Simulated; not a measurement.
## Site preference of Y in place of Mg in glassy 76SiO2-24MgO (mol %) (94 atoms)

Aim: make Y in place of Mg at several sites of glassy 76SiO2-24MgO (mol %) (94 atoms), relax each, and compare their energies.

Program: an electronic-structure code. Level of theory: Kohn-Sham DFT, LDA, PAW (set soft_2), plane waves. Results are calculated unless marked as measured.

## Step 1: Set-up

The cell holds 94 atoms: 26 Si, 8 Mg and 60 O. Its edges and angles: a = 10.793 Å, b = 10.793 Å, c = 10.793 Å, α = 90.0°, β = 90.0°, γ = 90.0°. 94 atoms (26 Si, 8 Mg, 60 O) placed at random at 2.34 g/cm³, melted at 4000 K for 10 ps at fixed volume with the Morse and Coulomb pair potential with partial charges (Pedone, Malavasi, Menziani, Cormack and Segre, J. Phys. Chem. B 110, 11780 (2006)). Quenched from 4000 K to 300 K at 50 K/ps and fixed volume, held 10 ps at zero pressure.

What the set-up can't give: The quench rate of 50 K/ps is orders of magnitude faster than experiment, which tends to freeze in extra defects. The network of bonds at the start is that of the classical potential that made the cell, and needn't be the one that DFT or experiment would give. Sampling is at Γ alone, for a cell whose shortest periodic width is 11 Å.

## Step 2: Single point at the start

The forces at the start show how far the geometry lies from a minimum of this functional.

Input file input.yaml:

```yaml
crystal:
  lattice:
    - [10.79285, 0.0, 0.0]
    - [0.0, 10.79285, 0.0]
    - [0.0, 0.0, 10.79285]
  atoms:
    - { symbol: Si, position: [0.38818, 0.31951, 0.76094] }
    - { symbol: Si, position: [0.1954, 0.4556, 0.92068] }
    - { symbol: Si, position: [0.16508, 0.11978, 0.77826] }
    - { symbol: Si, position: [0.11286, 0.99338, 0.29121] }
    - { symbol: Si, position: [0.04081, 0.45458, 0.66265] }
    - { symbol: Si, position: [0.87591, 0.18505, 0.83848] }
    - { symbol: Si, position: [0.73254, 0.96965, 0.7749] }
    - { symbol: Si, position: [0.7998, 0.25078, 0.22729] }
    - { symbol: Si, position: [0.06751, 0.34681, 0.16907] }
    - { symbol: Si, position: [0.68176, 0.32538, 0.47582] }
    - { symbol: Si, position: [0.66968, 0.35156, 0.75813] }
    - { symbol: Si, position: [0.30771, 0.28256, 0.31369] }
    - { symbol: Si, position: [0.69582, 0.98962, 0.30051] }
    - { symbol: Si, position: [0.53881, 0.33655, 0.1247] }
    - { symbol: Si, position: [0.1543, 0.85027, 0.65932] }
    - { symbol: Si, position: [0.30063, 0.47794, 0.53017] }
    - { symbol: Si, position: [0.01616, 0.61534, 0.28943] }
    - { symbol: Si, position: [0.22553, 0.98034, 0.03182] }
    - { symbol: Si, position: [0.60533, 0.6399, 0.80494] }
    - { symbol: Si, position: [0.85542, 0.76728, 0.89316] }
    - { symbol: Si, position: [0.53335, 0.62906, 0.07706] }
    - { symbol: Si, position: [0.77949, 0.74884, 0.16206] }
    - { symbol: Si, position: [0.93467, 0.68629, 0.55974] }
    - { symbol: Si, position: [0.13882, 0.72586, 0.90858] }
    - { symbol: Si, position: [0.70503, 0.84993, 0.52028] }
    - { symbol: Si, position: [0.47477, 0.09479, 0.43222] }
    - { symbol: Mg, position: [0.25391, 0.73533, 0.40525] }
    - { symbol: Mg, position: [0.88918, 0.00143, 0.10552] }
    - { symbol: Mg, position: [0.44431, 0.83688, 0.60087] }
    - { symbol: Mg, position: [0.54142, 0.60036, 0.45466] }
    - { symbol: Mg, position: [0.96546, 0.1916, 0.48203] }
    - { symbol: Mg, position: [0.49915, 0.0649, 0.95717] }
    - { symbol: Mg, position: [0.25679, 0.6999, 0.12515] }
    - { symbol: Mg, position: [0.42055, 0.9017, 0.22194] }
    - { symbol: O, position: [0.58539, 0.78916, 0.45402] }
    - { symbol: O, position: [0.54548, 0.01637, 0.31516] }
    - { symbol: O, position: [0.36912, 0.97445, 0.05506] }
    - { symbol: O, position: [0.19948, 0.06072, 0.90948] }
    - { symbol: O, position: [0.26171, 0.81584, 0.56386] }
    - { symbol: O, position: [0.35156, 0.14803, 0.37106] }
    - { symbol: O, position: [0.56926, 0.21553, 0.44918] }
    - { symbol: O, position: [0.52038, 0.47984, 0.0882] }
    - { symbol: O, position: [0.2778, 0.21222, 0.73836] }
    - { symbol: O, position: [0.03999, 0.47226, 0.24095] }
    - { symbol: O, position: [0.16892, 0.83492, 0.01727] }
    - { symbol: O, position: [0.79558, 0.27257, 0.37735] }
    - { symbol: O, position: [0.10395, 0.4423, 0.8042] }
    - { symbol: O, position: [0.85661, 0.88779, 0.81383] }
    - { symbol: O, position: [0.98958, 0.71243, 0.90146] }
    - { symbol: O, position: [0.94362, 0.56798, 0.65565] }
    - { symbol: O, position: [0.37518, 0.41036, 0.64255] }
    - { symbol: O, position: [0.19414, 0.60146, 0.96801] }
    - { symbol: O, position: [0.53003, 0.27377, 0.77594] }
    - { symbol: O, position: [0.99517, 0.63374, 0.43411] }
    - { symbol: O, position: [0.75024, 0.96593, 0.42954] }
    - { symbol: O, position: [0.42961, 0.71659, 0.15384] }
    - { symbol: O, position: [0.68044, 0.32353, 0.17162] }
    - { symbol: O, position: [0.78607, 0.10333, 0.7445] }
    - { symbol: O, position: [0.2861, 0.37028, 0.42958] }
    - { symbol: O, position: [0.23979, 0.90683, 0.31731] }
    - { symbol: O, position: [0.63154, 0.48855, 0.783] }
    - { symbol: O, position: [0.68924, 0.91187, 0.6521] }
    - { symbol: O, position: [0.71477, 0.86376, 0.2252] }
    - { symbol: O, position: [0.65014, 0.46107, 0.42985] }
    - { symbol: O, position: [0.07488, 0.08597, 0.39432] }
    - { symbol: O, position: [0.63147, 0.97259, 0.8843] }
    - { symbol: O, position: [0.83176, 0.81952, 0.03664] }
    - { symbol: O, position: [0.02255, 0.80158, 0.61198] }
    - { symbol: O, position: [0.15122, 0.04148, 0.14611] }
    - { symbol: O, position: [0.67085, 0.66123, 0.12044] }
    - { symbol: O, position: [0.43903, 0.32247, 0.24021] }
    - { symbol: O, position: [0.51548, 0.65683, 0.92951] }
    - { symbol: O, position: [0.12788, 0.38327, 0.03432] }
    - { symbol: O, position: [0.99135, 0.33587, 0.58899] }
    - { symbol: O, position: [0.80814, 0.74914, 0.52899] }
    - { symbol: O, position: [0.79471, 0.31472, 0.83698] }
    - { symbol: O, position: [0.50192, 0.22597, 0.03314] }
    - { symbol: O, position: [0.98302, 0.92574, 0.25747] }
    [... 10 atom lines left out ...]
    - { symbol: O, position: [0.70746, 0.33384, 0.61372] }
    - { symbol: O, position: [0.93775, 0.27089, 0.1808] }
    - { symbol: O, position: [0.15217, 0.99572, 0.69388] }
    - { symbol: O, position: [0.02003, 0.1775, 0.79412] }
    - { symbol: O, position: [0.14884, 0.67604, 0.25794] }
    - { symbol: O, position: [0.54571, 0.69202, 0.68663] }
kpoints:
  mp_grid: { grid: [1, 1, 1] }
hamiltonian:
  xc: lda
scf:
  occupations: { method: fixed }
output:
  forces: true
```

Command:

```console
dft run input.yaml --threads 4 --pin off --max-ram 8192MiB --backend cpu --events-out ev --progress --plain --runs-dir out
```

Numbers of over 12 decimals in the logs are rounded to 6 here.

Output:

```text
[...]
Pseudopotentials: kind: paw
Pseudopotential: Si, paw, valence charge 4, recommended cutoff 420 eV (normal), Si.paw
Pseudopotential: Mg, paw, valence charge 10, recommended cutoff 420 eV (normal), Mg.paw
Pseudopotential: O, paw, valence charge 6, recommended cutoff 420 eV (normal), O.paw
[... 3 lines on functional and potentials left out ...]
Crystal: 94 atoms, lattice volume = 1257.212 Å³
Basis set: ecut = 420 eV, 24573 PW (Γ)
Bands: 366, of which v1, the nominal top of the filled ones, is band 272 counted from 1 (271 counted from 0)
Symmetry: 1 space group operations
Space group: P1 (ITA 1), of the structure as read, at distance tolerance 1.1e-4 Å
k-points: 1
[... 10 lines on functional and potentials left out ...]
Initial density: superposition of atomic densities (neutral atoms: chi_scale 0, normalization atom), corrected by the library's trained network
Initial wavefunctions: pseudopotential atomic-orbital guess
[...]
SCF iter   1: F=—  HF=-64452.527769 eV  |F-HF|=—  |Δ(HF+E_count)|=         —  Δρ=1.37e-2  dr2=2.14e0  ethr=1.77e-3  ⟨swp⟩=5.0  Hψ=1280  notcnv=0  defer=92
preconditioner: auto → Resta (q_TF=auto, 2.373 Å⁻¹)  ε∞=3.2  [insulator: Δε(μ)=2.161 eV  Ē_g=15.584 eV  n_scr=256 (ndim 8)  ℏωp=22.9 eV  f_vac=0.155  ε∞_Penn≈3.2]
SCF iter   2: F=—  HF=-64451.908484 eV  |F-HF|=—  |Δ(HF+E_count)|=   6.19e-1  Δρ=3.79e-3  dr2=8.79e-2  ethr=3.93e-4  ⟨swp⟩=2.0  Hψ=556  notcnv=0  defer=92
SCF iter   3: F=—  HF=-64451.882402 eV  |F-HF|=—  |Δ(HF+E_count)|=   2.61e-2  Δρ=1.67e-3  dr2=3.05e-2  ethr=1.62e-5  ⟨swp⟩=2.0  Hψ=516  notcnv=0  defer=81
automatic band count: iteration 3 solves 355 bands in place of 366: the levels show a gap, and the empty bands left out lie too high to hold charge; the band table lists the bands solved (type scf.n_extra_bands for more)
SCF iter   4: F=—  HF=-64451.873465 eV  |F-HF|=—  |Δ(HF+E_count)|=   8.94e-3  Δρ=6.99e-4  dr2=5.88e-3  ethr=5.60e-6  ⟨swp⟩=2.0  Hψ=518  notcnv=0  defer=81
SCF iter   5: F=—  HF=-64451.872175 eV  |F-HF|=—  |Δ(HF+E_count)|=   1.29e-3  Δρ=1.79e-4  dr2=5.57e-4  ethr=1.08e-6  ⟨swp⟩=2.0  Hψ=519  notcnv=0  defer=81
[...]
SCF iter   9: F=—  HF=-64451.870132 eV  |F-HF|=—  |Δ(HF+E_count)|=   6.95e-7  Δρ=7.14e-6  dr2=5.18e-7  ethr=1.80e-10  ⟨swp⟩=2.0  Hψ=516  notcnv=0  defer=78
SCF iter  10: F=-64451.870131 eV  HF=-64451.870131 eV  |F-HF|=6.98e-9  |Δ(HF+E_count)|=   6.51e-8  Δρ=1.14e-6  dr2=1.99e-8  ethr=1.84e-11  ⟨swp⟩=3.0  Hψ=1358  notcnv=0
SCF 1 converged in 10 iterations: F = -64451.870131 eV  dr2 = 1.99e-8
[...]
SCF converged after 10 iterations
Free energy (F): -64451.870131 eV
Harris-Foulkes:  -64451.870131 eV  (|F-HF|=6.98e-9)
Internal energy: -64451.870131 eV  (E = F + TS)
E sigma→0 (E₀):  -64451.870131 eV
Fermi energy:    4.125564 eV
--- Per-component energies (eV) ---
[...]
Σ components = -64451.870131   (vs F -64451.870131, Δ=0.00e0)
--- Forces (eV/Å), atoms counted from 1 ---
  atom   1  Si    -1.63602679     0.56575749    -0.89032235
  atom   2  Si    -1.06682486    -2.40353184    -1.04421804
  atom   3  Si    -2.03322277     0.30385284     0.04661288
  atom   4  Si    -0.30760754    -2.11487553    -1.61655410
[...]
atom  94  O     -1.57018262     1.38716150    -2.11152669
  max |Σ_I F_I| component: 1.54e-4 eV/Å
```

Wall time 12 s (4 threads of Arm Neoverse V2, shared host); peak memory 1.3 GiB; 45 s of CPU time.

The r.m.s. force at the start is 1.2 eV/Å.

## Step 3: Relaxation

With the cell held, the atoms are moved downhill towards a nearby minimum.

Input file input.yaml:

```yaml
crystal:
  lattice:
    - [10.79285, 0.0, 0.0]
    - [0.0, 10.79285, 0.0]
    - [0.0, 0.0, 10.79285]
  atoms:
    [... the 94 atom lines of step 2 ...]
kpoints:
  mp_grid: { grid: [1, 1, 1] }
hamiltonian:
  xc: lda
scf:
  occupations: { method: fixed }
output:
  forces: true
relax:
  f_tol: 0.05
  max_steps: 120
```

Output:

```text
[...]
Crystal: 94 atoms, lattice volume = 1257.212 Å³
Basis set: ecut = 420 eV, 24573 PW (Γ)
Bands: 366, of which v1, the nominal top of the filled ones, is band 272 counted from 1 (271 counted from 0)
Symmetry: 1 space group operations
[...]
k-points: 1
[...]
SCF iter   1: F=—  HF=-64452.527769 eV  |F-HF|=—  |Δ(HF+E_count)|=         —  Δρ=1.37e-2  dr2=2.14e0  ethr=1.77e-3  ⟨swp⟩=5.0  Hψ=1280  notcnv=0  defer=92
[...]
SCF iter   7: F=-64451.870121 eV  HF=-64451.870133 eV  |F-HF|=1.25e-5  |Δ(HF+E_count)|=   4.00e-7  Δρ=4.36e-5  dr2=2.00e-5  ethr=1.15e-8  ⟨swp⟩=4.0  Hψ=1141  notcnv=0
SCF 1 converged in 7 iterations: F = -64451.870121 eV  dr2 = 2.00e-5
[...]
relax step   1: F+E_penalty+E_count = -64451.87012080 eV  Δ(F+E_penalty+E_count) = +0.000e0 eV  max|allowed force component| = 4.819e0 eV/Å  Δτ_max = 0.0000 Å  (7 SCF iters, dr2 threshold 6.25e-5 eV, accepted)
[... from here on, the SCF cycles and remarks between the steps are left out ...]
relax step   2: F+E_penalty+E_count = -64455.05975122 eV  Δ(F+E_penalty+E_count) = -3.190e0 eV  max|allowed force component| = 3.315e0 eV/Å  Δτ_max = 0.1974 Å  (7 SCF iters, dr2 threshold 1.00e-4 eV, accepted)
relax step   3: F+E_penalty+E_count = -64457.27195186 eV  Δ(F+E_penalty+E_count) = -2.212e0 eV  max|allowed force component| = 8.117e-1 eV/Å  Δτ_max = 0.1962 Å  (7 SCF iters, dr2 threshold 1.00e-4 eV, accepted)
relax step   4: F+E_penalty+E_count = -64457.76619335 eV  Δ(F+E_penalty+E_count) = -4.942e-1 eV  max|allowed force component| = 6.182e-1 eV/Å  Δτ_max = 0.2000 Å  (6 SCF iters, dr2 threshold 4.12e-5 eV, accepted)
relax step   5: F+E_penalty+E_count = -64458.19603672 eV  Δ(F+E_penalty+E_count) = -4.298e-1 eV  max|allowed force component| = 1.968e-1 eV/Å  Δτ_max = 0.2000 Å  (7 SCF iters, dr2 threshold 2.39e-5 eV, accepted)
relax step   6: F+E_penalty+E_count = -64458.25343711 eV  Δ(F+E_penalty+E_count) = -5.740e-2 eV  max|allowed force component| = 2.763e-1 eV/Å  Δτ_max = 0.2000 Å  (8 SCF iters, dr2 threshold 3.92e-6 eV, accepted)
relax step   7: F+E_penalty+E_count = -64458.29078154 eV  Δ(F+E_penalty+E_count) = -3.734e-2 eV  max|allowed force component| = 1.925e-1 eV/Å  Δτ_max = 0.2000 Å  (7 SCF iters, dr2 threshold 7.73e-6 eV, accepted)
relax step   8: F+E_penalty+E_count = -64458.33796623 eV  Δ(F+E_penalty+E_count) = -4.718e-2 eV  max|allowed force component| = 1.015e-1 eV/Å  Δτ_max = 0.2000 Å  (7 SCF iters, dr2 threshold 1.80e-5 eV, accepted)
relax step   9: F+E_penalty+E_count = -64458.35545513 eV  Δ(F+E_penalty+E_count) = -1.749e-2 eV  max|allowed force component| = 4.780e-2 eV/Å  Δτ_max = 0.0858 Å  (7 SCF iters, dr2 threshold 2.86e-6 eV, accepted)
relax step  10: F+E_penalty+E_count = -64458.35545540 eV  Δ(F+E_penalty+E_count) = -2.673e-7 eV  max|allowed force component| = 4.789e-2 eV/Å  Δτ_max = 0.0000 Å  (4 SCF iters, accepted)
relax step  11: F+E_penalty+E_count = -64458.29132287 eV  Δ(F+E_penalty+E_count) = +6.413e-2 eV  max|allowed force component| = 5.754e-1 eV/Å  Δτ_max = 0.1984 Å  (9 SCF iters, rejected (line search))
relax step  12: F+E_penalty+E_count = -64458.34458853 eV  Δ(F+E_penalty+E_count) = +1.087e-2 eV  max|allowed force component| = 1.354e-1 eV/Å  Δτ_max = 0.0439 Å  (9 SCF iters, rejected (line search))
relax step  13: F+E_penalty+E_count = -64458.35767758 eV  Δ(F+E_penalty+E_count) = -2.222e-3 eV  max|allowed force component| = 2.380e-2 eV/Å  Δτ_max = 0.0213 Å  (9 SCF iters, accepted)
SCF converged after 9 iterations
Free energy (F): -64458.357678 eV
[...]
Internal energy: -64458.357678 eV  (E = F + TS)
E sigma→0 (E₀):  -64458.357678 eV
Fermi energy:    3.440049 eV
[...]
--- Forces (eV/Å), atoms counted from 1 ---
  atom   1  Si     0.00260187    -0.00274520     0.00481687
  atom   2  Si     0.01074491    -0.00077527    -0.00239308
  atom   3  Si    -0.00162673     0.00427883    -0.00118720
  atom   4  Si     0.00324780     0.00535549     0.00347299
  atom   5  Si     0.01064622     0.00744596    -0.00085840
  atom   6  Si    -0.00291271    -0.00007820    -0.00164673
  atom   7  Si    -0.00269014     0.00007695     0.00039470
  atom   8  Si     0.00254918    -0.00051544    -0.00599281
  atom   9  Si    -0.00277255    -0.00387468    -0.00269459
  atom  10  Si    -0.00423032     0.00701555     0.00547391
  atom  11  Si    -0.00658856     0.00057854     0.00172022
  atom  12  Si    -0.00495259     0.00173681     0.00592448
  atom  13  Si    -0.00327266    -0.01126929     0.01859965
  atom  14  Si     0.00203890     0.00681279    -0.00203505
[...]
atom  93  O     -0.00059485     0.00023678     0.00079803
  atom  94  O      0.00344172    -0.00279409     0.00183067
  max |Σ_I F_I| component: 2.06e-4 eV/Å
--- Relaxed structure (13 steps of the walk, 11 accepted, 0 SCFs on fresh bases) ---
  F+E_penalty+E_count = -64458.35767758 eV   max|allowed force component| = 2.380e-2 eV/Å
  atoms:
    - { symbol: Si, position: [0.362632, 0.323960, 0.772711] }
    - { symbol: Si, position: [0.164267, 0.459919, 0.919475] }
    - { symbol: Si, position: [0.148487, 0.121890, 0.777284] }
    - { symbol: Si, position: [0.121464, 0.982713, 0.274686] }
[...]
- { symbol: O, position: [0.551789, 0.673072, 0.683460] }
```

Run time: 1.9 min. Hardware: 4 threads; peak memory 1.3 GiB; 7.1 min of CPU time.

The relaxation converged after 13 steps, 6.49 eV below its start, with a largest force component of 0.024 eV/Å.

(Part 1 of 3 ends here.)

[Logs are printed without paths, hosts, clocks, repeated set-up lines and the standing remarks that a program may print on its own settings, such as how far it seeks lower states.]

[Hosts, paths, dates, database ids (printed as entryN), source tags and the programs' standing remarks are cut or masked in the printed files.]
